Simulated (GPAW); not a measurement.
# Energy-loss spectra of AgI at finite momentum

What would EELS show for AgI at finite q? The cell comes from an older database entry, whose edges can differ from later determinations, mostly by under a per cent.

Method: DFT, PBE, plane-wave PAW (GPAW data sets), scalar-relativistic, RPA, finite momentum transfer, in GPAW 26.7.0.

The database entry behind the starting cell differs from later determinations by our own check (about 0.3 % short), so it need not match the best structure at ambient conditions.

## (1) Set-up

Symmetry: F-43m, No. 216, cubic system. The conventional cell has a = 6.473 Å, b = 6.473 Å, c = 6.473 Å, α = 90.00°, β = 90.00°, γ = 90.00°. Nearest to I lie 4 Ag at 2.80 Å. Ag has 4 I at 2.80 Å nearest. Farther neighbours and most contacts between anions are not listed.

## (2) Ground state

First the ground state: is it a metal or has it a gap?

This step: DFT, PBE, plane-wave PAW (GPAW data sets), scalar-relativistic, ground state (GPAW 26.7.0).

Contents of gs.py:

```python
from ase import Atoms
from ase.dft.bandgap import bandgap
from gpaw import GPAW, PW, FermiDirac

atoms = Atoms(['I', 'Ag'],
              cell=[[0.000000000000, 3.236500000000, 3.236500000000],
                    [3.236500000000, 0.000000000000, 3.236500000000],
                    [3.236500000000, 3.236500000000, 0.000000000000]],
              scaled_positions=[[0.750000000000, 0.750000000000, 0.750000000000],
                                [0.000000000000, 0.000000000000, 0.000000000000]],
              pbc=[True, True, True])
atoms.calc = GPAW(mode=PW(500), xc='PBE', kpts={'size': (6, 6, 6), 'gamma': True},
                  occupations=FermiDirac(0.05), maxiter=150, txt='gs.txt')
print('energy (eV)', atoms.get_potential_energy())
print('Fermi level (eV)', atoms.calc.get_fermi_level())
print('valence electrons', atoms.calc.get_number_of_electrons())
print('gap (eV)', bandgap(atoms.calc, output=None)[0])
print('direct gap (eV)', bandgap(atoms.calc, direct=True, output=None)[0])
atoms.calc.write('gs.gpw')
```

On the command line:

```
> OMP_NUM_THREADS=1 python gs.py
```

Numbers of over 12 decimals in the logs are rounded to 6 here.

What it wrote:

```text
__  _  _
 | _ |_)|_||  |
 |__||  | ||/\| - 26.7.0

Versions:
  Python: 3.12.14
  ASE:    3.29.0
  Numpy:  2.5.5
  Scipy:  1.18.1
  Libxc:  7.0.0

Input parameters:
  mode=PW(ecut=500.0),
  kpts=MonkhorstPack(size=(6, 6, 6), gamma=True),
  maxiter=150,
  occupations=Occupations(name='fermi-dirac', width=0.05, fixmagmom=False),
  xc=XC(name='PBE')

Diagonalizing LCAO Hamiltonian
Converting LCAO to pw mode

[...]
|          4 |        -1.122 |     2.000 |
|          5 |        -1.122 |     2.000 |
[...]
|         14 |         8.895 |     0.000 |
|         15 |         8.895 |     0.000 |

Gap: 1.337 eV
Transition (v -> c):
  (s=0, k=0, n=11, [0.00, 0.00, 0.00]) -> (s=0, k=0, n=12, [0.00, 0.00, 0.00])
No difference between direct/indirect transitions

--- standard output ---
energy (eV) -4.847518
Fermi level (eV) 3.855531
valence electrons 24.0
gap (eV) 1.337191
direct gap (eV) 1.337191
[key lines of the parts left out:]
Converged in 8 steps
Free energy:      -4.847518
dipole moment: (-15.058898, -15.058898, -15.058898)  # |e|*Ang
```

Wall time 6.3 s (1 thread of Intel Xeon Platinum 8488C (Sapphire Rapids), shared host); peak memory 0.15 GiB.

Read-outs, printed or worked out from the files:

| Quantity | Value |
| --- | --- |
| energy | -4.848 eV |
| Fermi energy | 3.856 eV |
| gap on the k-mesh | 1.337 eV |
| direct gap on the mesh | 1.337 eV |
| electrons | 24 |

There is a gap, 1.34 eV on this mesh (points off the mesh can give less).

## (3) Bands for the response

At the fixed density, many empty bands are solved on the mesh of the response, since the spectrum sums over them.

This step: DFT, PBE, plane-wave PAW (GPAW data sets), scalar-relativistic, bands at fixed density (GPAW 26.7.0).

Contents of nscf.py:

```python
from ase.dft.bandgap import bandgap
from gpaw import GPAW, FermiDirac

calc = GPAW('gs.gpw').fixed_density(kpts={'size': (9, 9, 9), 'gamma': True}, nbands=52, convergence={'bands': 46},
                                    occupations=FermiDirac(0.001), txt='nscf.txt')
print('gap (eV)', bandgap(calc, output=None)[0])
print('direct gap (eV)', bandgap(calc, direct=True, output=None)[0])
print('top band over the Fermi level (eV)', min(calc.get_eigenvalues(kpt=k)[45] for k in range(len(calc.get_ibz_k_points()))) - calc.get_fermi_level())
calc.write('full.gpw', mode='all')
```

On the command line:

```
> OMP_NUM_THREADS=1 python nscf.py
```

What it wrote:

```text
Diagonalizing LCAO Hamiltonian
Converting LCAO to pw mode
convergence criteria:
- Maximum integral of absolute [eigenst]ate change: 4e-08 eV^2 / valence electron
maximum number of iterations: 150

SCF iterations
|iter     |      energy | eigst |  dens |
|iter:   1||             | +3.63 |       |
|iter:   2||             | +2.24 |       |
|iter:   3||             | +1.19 |       |
[...]
|iter:  11||             | -6.52 |       |
|iter:  12||             | -7.30 |       |
|iter:  13||             | -7.85c|       |
SCF steps: 13
  __  _  _
 | _ |_)|_||  |
 |__||  | ||/\| - 26.7.0

Versions:
  Python: 3.12.14
  ASE:    3.29.0
  Numpy:  2.5.5
  Scipy:  1.18.1
  Libxc:  7.0.0

Input parameters:
  mode=PW(ecut=500.0),
  convergence={'bands': 46},
  gpts=array([24, 24, 24]),
  kpts=MonkhorstPack(size=(9, 9, 9), gamma=True),
  maxiter=150,
  nbands=52,
  occupations=Occupations(name='fermi-dirac', width=0.001, fixmagmom=False),
  parallel={},
  xc=XC(name='PBE')

--- standard output ---
gap (eV) 1.337191
direct gap (eV) 1.337191
top band over the Fermi level (eV) 31.571034
```

Elapsed: 43 s, on 1 thread; peak memory 0.22 GiB.

## (4) Loss at finite momentum

The inverse dielectric function at finite momentum is what electrons and inelastic X-rays measure.

This step: DFT, PBE, plane-wave PAW (GPAW data sets), scalar-relativistic, RPA, finite momentum transfer (GPAW 26.7.0).

Contents of eels.py:

```python
import numpy as np
from gpaw.response.df import DielectricFunction

df = DielectricFunction('full.gpw', frequencies={'type': 'nonlinear', 'domega0': 0.03, 'omega2': 8},
                        ecut=30,
                        eta=0.1,
                        nbands=46,
                        txt='df.txt')
for i, q_c in enumerate([[0.1111111111, 0.0000000000, 0.0000000000], [0.2222222222, 0.0000000000, 0.0000000000], [0.3333333333, 0.0000000000, 0.0000000000], [0.4444444444, 0.0000000000, 0.0000000000]]):
    df.get_eels_spectrum(xc='RPA', q_c=np.array(q_c), filename=f'eels_{i}.csv')
```

On the command line:

```
> OMP_NUM_THREADS=1 python eels.py
```

What it wrote:

```text
Using integrator: PointIntegrator
NonLinearFrequencyDescriptor(from 0.000 to 89.957 eV, 531 points)
Nonperiodic BCs:  [False False False]
Using integrator: PointIntegrator
NonLinearFrequencyDescriptor(from 0.000 to 89.957 eV, 531 points)
Nonperiodic BCs:  [False False False]

Calculating chi0 body with:
    Ground state adapter containing:
    Number of spins: 1
    Number of kpoints: 729
    Number of irreducible kpoints: 35
    Number of completely occupied states: 12
    Number of partially occupied states: 12

    Linear response parametrization:
    q_c: [0.1111111111, 0.0, 0.0]
    Number of frequency points: 531
    Planewave cutoff: 30.0
    Number of bands: 46
    Number of planewaves: 24
    Broadening (eta): 0.1

Integrating chi0 body.

Symmetries of q_c:
    Direct symmetries (Uq -> q): 6
    Indirect symmetries (TUq -> q): 0
In total 6 allowed symmetries.

165 groups of equivalent kpoints. 77.366255% reduction.

Integral kind: spectral function
```

The job ended after 48 s (1 thread; peak memory 0.25 GiB).

This step gave:

* centre of weight of the strongest loss peak in the window: 17.31 eV

The loss function −Im 1/ε(q,E) has structure finer than the step of the table below, so its rows give means over 1 eV, whole bins alone (the curve runs from 0 to 29.9 eV). Peaks (eV: height): q = 0.19 Å⁻¹ 12.8: 1.08, 18.3: 1.21, 19.6: 1.01; q = 0.37 Å⁻¹ 12.9: 0.969, 17.3: 1.14, 19.7: 1.02; q = 0.56 Å⁻¹ 13.0: 0.837, 17.3: 1.10, 19.7: 1.04; q = 0.75 Å⁻¹ 12.8: 0.673, 14.7: 0.739, 17.2: 0.991, 19.6: 0.952.

The momentum lies along (-0.58, 0.58, 0.58). Loss function −Im 1/ε(q,E) against energy loss; means over each step:

```
energy loss (eV)  q = 0.19 Å⁻¹  q = 0.37 Å⁻¹  q = 0.56 Å⁻¹  q = 0.75 Å⁻¹
               1       0.00215       0.00131        9.3e-4        7.3e-4
               2        0.0260       0.00684       0.00241       0.00170
               3        0.0465        0.0345        0.0108       0.00610
               4        0.0978        0.0685        0.0407        0.0174
               5         0.101         0.108        0.0928        0.0628
               6         0.162         0.146         0.128         0.114
               7         0.173         0.156         0.156         0.142
               8         0.234         0.228         0.194         0.177
               9         0.448         0.413         0.356         0.275
              10         0.485         0.478         0.446         0.384
              11         0.632         0.568         0.515         0.466
              12         0.933         0.823         0.686         0.535
              13          1.03         0.928         0.758         0.597
              14         0.899         0.861         0.777         0.656
              15         0.777         0.784         0.759         0.675
              16         0.969         0.901         0.820         0.714
              17          1.00         0.998         0.968         0.875
              18          1.12          1.08          1.00         0.913
              19         0.867         0.874         0.880         0.854
              20         0.943         0.974         0.963         0.916
              21         0.860         0.864         0.857         0.834
              22         0.819         0.807         0.787         0.795
              23         0.837         0.781         0.751         0.743
              24         0.714         0.694         0.659         0.644
              25         0.613         0.624         0.657         0.681
              26         0.577         0.560         0.569         0.615
              27         0.540         0.527         0.526         0.531
              28         0.552         0.538         0.524         0.529
              29         0.551         0.527         0.509         0.504
```

## (5) Loss with ALDA

ALDA on top of RPA lets exchange and correlation respond too.

This step: DFT, PBE, plane-wave PAW (GPAW data sets), scalar-relativistic, linear-response TDDFT with the ALDA kernel, finite momentum transfer (GPAW 26.7.0).

Contents of eels.py:

```python
import numpy as np
from gpaw.response.df import DielectricFunction

df = DielectricFunction('full.gpw', frequencies={'type': 'nonlinear', 'domega0': 0.03, 'omega2': 8},
                        ecut=30,
                        eta=0.1,
                        nbands=46,
                        txt='df.txt')
for i, q_c in enumerate([[0.2222222222, 0.0000000000, 0.0000000000], [0.4444444444, 0.0000000000, 0.0000000000]]):
    df.get_eels_spectrum(xc='ALDA', q_c=np.array(q_c), filename=f'eels_{i}.csv')
```

On the command line:

```
> OMP_NUM_THREADS=1 python eels.py
```

What it wrote:

```text
Using integrator: PointIntegrator
NonLinearFrequencyDescriptor(from 0.000 to 89.957 eV, 531 points)
Nonperiodic BCs:  [False False False]
Using integrator: PointIntegrator
NonLinearFrequencyDescriptor(from 0.000 to 89.957 eV, 531 points)
Nonperiodic BCs:  [False False False]

Calculating chi0 body with:
    Ground state adapter containing:
    Number of spins: 1
    Number of kpoints: 729
    Number of irreducible kpoints: 35
    Number of completely occupied states: 12
    Number of partially occupied states: 12

    Linear response parametrization:
    q_c: [0.2222222222, 0.0, 0.0]
    Number of frequency points: 531
    Planewave cutoff: 30.0
    Number of bands: 46
    Number of planewaves: 24
    Broadening (eta): 0.1

Integrating chi0 body.

Symmetries of q_c:
    Direct symmetries (Uq -> q): 6
    Indirect symmetries (TUq -> q): 0
In total 6 allowed symmetries.

165 groups of equivalent kpoints. 77.366255% reduction.

Integral kind: spectral function
```

Elapsed: 29 s, on 1 thread; peak memory 0.41 GiB.

Read-outs, printed or worked out from the files:

* centre of weight of the strongest loss peak in the window: 18.12 eV

The loss function −Im 1/ε(q,E) has structure finer than the step of the table below, so its rows give means over 1 eV, whole bins alone (the curve runs from 0 to 29.9 eV). Peaks (eV: height): q = 0.37 Å⁻¹ 12.9: 0.973, 18.2: 1.23, 19.7: 1.14; q = 0.75 Å⁻¹ 12.8: 0.703, 17.1: 1.10, 19.6: 1.08.

The momentum lies along (-0.58, 0.58, 0.58). The loss function −Im 1/ε(q,E) by energy loss; means over each step:

```
energy loss (eV)  q = 0.37 Å⁻¹  q = 0.75 Å⁻¹
               1       0.00131        7.9e-4
               2       0.00679       0.00183
               3        0.0344       0.00655
               4        0.0699        0.0192
               5         0.108        0.0729
               6         0.141         0.122
               7         0.150         0.156
               8         0.231         0.203
               9         0.410         0.301
              10         0.469         0.397
              11         0.559         0.486
              12         0.817         0.565
              13         0.931         0.625
              14         0.859         0.682
              15         0.802         0.684
              16         0.920         0.738
              17          1.06         0.948
              18          1.15         0.986
              19         0.961         0.959
              20          1.08          1.03
              21         0.956         0.929
              22         0.899         0.879
              23         0.841         0.789
              24         0.758         0.705
              25         0.682         0.747
              26         0.605         0.638
              27         0.563         0.566
              28         0.560         0.547
              29         0.532         0.529
```

## (6) What came out

* centre of weight of the strongest loss peak in the window (loss at finite momentum, q = 0.19 per Å): 17.3 eV
* centre of weight of the strongest loss peak in the window (loss with ALDA, q = 0.37 per Å): 18.1 eV

What this shows: At q = 0.19 Å⁻¹ the loss function has distinct maxima near 12.8 eV, 15.7 eV, 18.2 eV and 19.6 eV. Heights and fine structure depend on the k-mesh and the broadening typed. Spin-orbit coupling is left out although heavy atoms are present. The window ends at 30 eV, and stronger loss can lie above it. Excitons are missing, and the PBE gap sets the onset of loss too low as a rule. Besides steps told in other documents, this task had 2 runs with a known fault of program or setting; those not told in a step above aren't shown.

[Machine, clock and banner lines and Python warnings are left out of the logs.]

[Logs are printed without paths, hosts, clocks, repeated set-up lines and the standing remarks that a program may print on its own settings, such as how far it seeks lower states.]

[Hosts, paths, dates, database ids (printed as entryN), source tags and the programs' standing remarks are cut or masked in the printed files.]
